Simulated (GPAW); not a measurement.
Two runs on CaGaSiH (P3m1).

```
Ca Ga Si H
1.0
     4.09110    0.00000    0.00000
    -2.04555    3.54300    0.00000
     0.00000    0.00000    4.76280
Ca Ga Si H
1 1 1 1
Direct
  0.33333 0.66667 0.00000
  0.00000 0.00000 0.55680
  0.66667 0.33333 0.43370
  0.00000 0.00000 0.92500
```

The cell and positions come from the Crystallography Open Database and are kept as given unless a step says otherwise.

The first (GPAW, G0W0 on LDA, PAW, 3×3×2 mesh, 107 bands, screening to 78 eV, Godby-Needs plasmon pole) moved the gap on the mesh from 0.33 eV to 1.08 eV.

Q: What gap does the second give (GPAW, G0W0 on LDA, PAW, 3×3×2 mesh, 107 bands, screening to 78 eV, full frequency, Hilbert transform)?

1.08 eV, that is −0.0003 eV from the first. These two treatments agree here; that need not hold for other pole counts or grids.

These stock PAW sets were not made for GW; the filled d or f shell of Ga lies in the frozen core, which bears on start and correction.

In the G0W0 run levels were corrected at 3 k points alone, so a gap called «on the mesh» is the least over those, and an edge elsewhere would be missed.

Wall times in the study that this comes from, which may hold more runs than are used here (GPAW, LDA, CaGaSiH, 4 atoms, cutoff 600 eV), all on 4 MPI ranks of Arm Neoverse V1, shared host:

| run | k-mesh | bands | screening cutoff | frequencies | wall time |
| --- | --- | --- | --- | --- | --- |
| SCF | 6×6×6 | – | – | – | 10 s |
| states at fixed density | 3×3×2 | 242 | – | – | 31 s |
| G0W0 | 3×3×2 | 107 | 78 eV | plasmon pole | 15 s |
| G0W0 | 3×3×2 | 107 | 78 eV | full frequency | 30 s |

Each time is that of one step. Some steps read the files of earlier runs, which need not all be listed here.

[Paths, hosts, dates, memory and timing lines, banners, echoed tables and standing remarks are left out of the program output.]

[Logs are printed without paths, hosts, clocks, repeated set-up lines and the standing remarks that a program may print on its own settings, such as how far it seeks lower states.]

[Runs of the session that timed out or met a known fault of the program may be left out.]

[Hosts, paths, dates, database ids (printed as entryN), source tags and the programs' standing remarks are cut or masked in the printed files.]
